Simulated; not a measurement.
# Magnetic state of CrB2 from several starts

Does CrB2 prefer parallel or opposed moments?

Method: PBE; plane-wave spin-polarised DFT, collinear, PAW, self-consistent single point; PAW set soft_1.

Report form: the programs' logs are mostly left out.

## Step 1: Starting point

The structure is hexagonal, space group P6/mmm (No. 191). Conventional cell: a = 2.970 Å, b = 2.970 Å, c = 3.070 Å, α = 90.00°, β = 90.00°, γ = 120.00°. Cr has 12 B at 2.30 Å nearest. Nearest to B lie 3 B at 1.71 Å and 6 Cr at 2.30 Å. Farther neighbours are not listed.

## Step 2: Start 1: ferro +

A self-consistent run from these starting moments shows which magnetic state they lead to.

All moments start parallel, the simplest order.

The input, input.yaml:

```yaml
crystal:
  lattice:
    - [2.97, 0.0, 0.0]
    - [-1.485, 2.5720954492, 0.0]
    - [0.0, 0.0, 3.07]
  atoms:
    - { symbol: Cr, position: [0.0, 0.0, 0.0], spin: 2.5 }
    - { symbol: B, position: [0.3333333333, 0.6666666667, 0.5] }
    - { symbol: B, position: [0.6666666667, 0.3333333333, 0.5] }
magnetization:
  spin_polarized: true
kpoints:
  mp_grid: { grid: [12, 12, 12] }
hamiltonian:
  xc: pbe
  pseudopotentials: { kind: paw, paw: { folder: soft_1 } }
scf:
  occupations: { method: fermi_dirac, width: 0.05 }
  lower_state_search: "off"
checkpoint:
  write: ground.run
  compress: false
  write_wavefunctions: false
  write_every: 100000
```

On the command line:

```sh
$ dft run input.yaml --threads 4 --pin off --max-ram 8192MiB --backend cpu --events-out ev --progress --plain --runs-dir out
```

It took 2.5 s on 4 threads of Intel Xeon Platinum 8488C (Sapphire Rapids), shared host; peak memory 0.39 GiB.

Site moment by atom:

```
atom  site moment (μB)
 Cr1              1.16
  B2             -0.01
  B3             -0.01
```

The run ends ferromagnetic, with moments up to 1.16 μB.

## Step 3: Run 2 (antiferro q=(0,1/2,0) +−)

Wavevectors q are in fractions of the reciprocal vectors of the first cell as typed.

Now an order with opposed moments, at the same cutoff and smearing.

The cell is doubled to 6 atoms to hold this order.

input.yaml, the sections that differ from step 2:

```yaml
crystal:
  lattice:
    - [2.97, 0.0, 0.0]
    - [-2.97, 5.1441908984, 0.0]
    - [0.0, 0.0, 3.07]
  atoms:
    - { symbol: Cr, position: [0.0, 0.0, 0.0], spin: 2.5 }
    - { symbol: Cr, position: [0.0, 0.5, 0.0], spin: -2.5 }
    - { symbol: B, position: [0.3333333333, 0.3333333334, 0.5] }
    - { symbol: B, position: [0.3333333333, 0.8333333333, 0.5] }
    - { symbol: B, position: [0.6666666667, 0.1666666666, 0.5] }
    - { symbol: B, position: [0.6666666667, 0.6666666666, 0.5] }
kpoints:
  mp_grid: { grid: [12, 6, 12] }
# magnetization, hamiltonian, scf, checkpoint: as in step 2
```

Wall time 8.5 s (4 threads); peak memory 0.64 GiB.

Site moment by atom:

```
atom  site moment (μB)
 Cr1              1.24
 Cr2             -1.24
  B3              0.01
  B4             -0.01
  B5             -0.01
  B6              0.01
```

The run ends antiferromagnetic, with moments up to 1.24 μB, 14.6 meV an atom below the first run in free energy.

## Step 4: Start 3: antiferro q=(0,0,1/2) +−

The density is converged from the given moments; the state reached depends on that start.

The cell is doubled to 6 atoms to hold this order.

This run holds the same structure in another cell (b 5.940 → 2.970 Å, c 3.070 → 6.140 Å).

input.yaml, the sections that differ from step 3:

```yaml
crystal:
  lattice:
    - [2.97, 0.0, 0.0]
    - [-1.485, 2.5720954492, 0.0]
    - [0.0, 0.0, 6.14]
  atoms:
    - { symbol: Cr, position: [0.0, 0.0, 0.0], spin: 2.5 }
    - { symbol: Cr, position: [0.0, 0.0, 0.5], spin: -2.5 }
    - { symbol: B, position: [0.3333333333, 0.6666666667, 0.25] }
    - { symbol: B, position: [0.3333333333, 0.6666666667, 0.75] }
    - { symbol: B, position: [0.6666666667, 0.3333333333, 0.25] }
    - { symbol: B, position: [0.6666666667, 0.3333333333, 0.75] }
kpoints:
  mp_grid: { grid: [12, 12, 6] }
# magnetization, hamiltonian, scf, checkpoint: as in step 3
```

Wall time 3.5 s (4 threads); peak memory 0.49 GiB; 13 s of CPU time.

Site moment by atom:

```
atom  site moment (μB)
 Cr1              1.36
 Cr2             -1.36
  B3              0.00
  B4              0.00
  B5              0.00
  B6              0.00
```

The run ends antiferromagnetic, with moments up to 1.36 μB, 9.13 meV an atom above the first run in free energy.

## Step 5: Run 4 (antiferro q=(0,1/2,1/2) +−)

The cell is doubled to 6 atoms to hold this order.

This run holds the same structure in another cell (b 2.970 → 5.940 Å, c 6.140 → 4.272 Å, α 90.0 → 45.9°, β 90.0 → 110.3°).

input.yaml, the sections that differ from step 4:

```yaml
crystal:
  lattice:
    - [2.97, 0.0, 0.0]
    - [-2.97, 5.1441908984, 0.0]
    - [-1.485, 2.5720954492, 3.07]
  atoms:
    - { symbol: Cr, position: [0.0, 0.0, 0.0], spin: 2.5 }
    - { symbol: Cr, position: [0.0, 0.5, 0.0], spin: -2.5 }
    - { symbol: B, position: [0.3333333333, 0.0833333333, 0.5] }
    - { symbol: B, position: [0.3333333333, 0.5833333333, 0.5] }
    - { symbol: B, position: [0.6666666667, 0.9166666666, 0.5] }
    - { symbol: B, position: [0.6666666667, 0.4166666666, 0.5] }
kpoints:
  mp_grid: { grid: [12, 6, 12] }
# magnetization, hamiltonian, scf, checkpoint: as in step 4
```

Wall time 2.9 s (4 threads); peak memory 0.54 GiB.

The run ends antiferromagnetic, with moments up to 1.37 μB, 2.43 meV an atom above the first run in free energy.

## Step 6: The states side by side

Lowest of the starts tried; no proof of the ground state. Ranking, by row:

```
               typed order        final state  order kept  energy over the lowest (meV an atom)  energy (meV a magnetic atom)  largest moment (μB)  net moment (μB a cell)  atoms
  antiferro q=(0,1/2,0) +-  antiferromagnetic         yes                                     0                             0                1.243                       0      6
                   ferro +      ferromagnetic         yes                                 14.63                          43.9                1.157                   1.226      3
antiferro q=(0,1/2,1/2) +-  antiferromagnetic         yes                                 17.06                         51.19                1.367                       0      6
  antiferro q=(0,0,1/2) +-  antiferromagnetic         yes                                 23.77                          71.3                 1.36                       0      6
```

## Step 7: Do the couplings give these energies?

Couplings from a run on the lowest state (constrained moments), the nearest shells, then any above a tenth of the largest J:

```
 pair  distance (Å)  mean J (meV)  range within the shell (meV)
Cr–Cr          2.97         0.780                           6.8
Cr–Cr          3.07          7.21                             0
Cr–Cr          4.27         -2.75                           2.5
Cr–Cr          5.14         -1.65                           1.7
Cr–Cr          5.94        -0.608                           2.0
Cr–Cr          5.99         0.959                          0.17
Cr–Cr          6.14         0.280                             0
Cr–Cr          6.69        0.0535                          0.19
```

With E = −Σ J e·e over ordered pairs, summed pair by pair out to 10.29 Å, the orders cost (meV a magnetic atom):

```
               typed order  self-consistent  from the couplings
  antiferro q=(0,1/2,0) +-              0.0                 0.0
                   ferro +             43.9                44.3
antiferro q=(0,1/2,1/2) +-             51.2                19.5
  antiferro q=(0,0,1/2) +-             71.3                39.5
```

## Step 8: What came out

| Property | Result |
| --- | --- |
| lowest state found | antiferromagnetic (typed antiferro q=(0,1/2,0) +−) |
| largest site moment in that state | 1.24 μB |
| net moment a cell in that state | 0 μB |
| next state | ferromagnetic, 43.9 meV a magnetic atom higher |

In words: Of the runs that finished, the antiferromagnetic state from the start «antiferro q=(0,1/2,0) +−» lies lowest, with moments up to 1.24 μB, 44 meV a magnetic atom below the next, a ferromagnetic state. A coupling run on the lowest state with moments reads a negative rotation (-16 meV a cell at q = (0.29, -0.29, 0.00) of its cell, a point of a coarse mesh), so another order, collinear or not, may lie lower; for orders in the ranking the self-consistent energies outweigh this reading. The couplings rank the orders otherwise than the self-consistent runs; why was not tested.

What this leaves open: Only free energies at a smearing of 0.05 eV are compared; with states at the Fermi level the differences shift at zero width. Only 4 distinct end states were reached, which is no proof of the ground state: further patterns and wavevectors are not in the ranking. The cell is a database entry; whether it is the phase that this substance takes at low temperature was not checked, so the results belong to this structure alone. The program's own search for lower states was off in the run that this rests on.

[Logs and program files are shortened in this print: banners, set-up blocks, solver, clock and traceback lines can be left out without a mark of their own.]

[Logs are printed without paths, hosts, clocks, repeated set-up lines and the standing remarks that a program may print on its own settings, such as how far it seeks lower states.]

[Hosts, paths, dates, database ids (printed as entryN), source tags and the programs' standing remarks are cut or masked in the printed files.]

[Where a cell is said to come from a database of computed structures, the database is the Materials Project.]
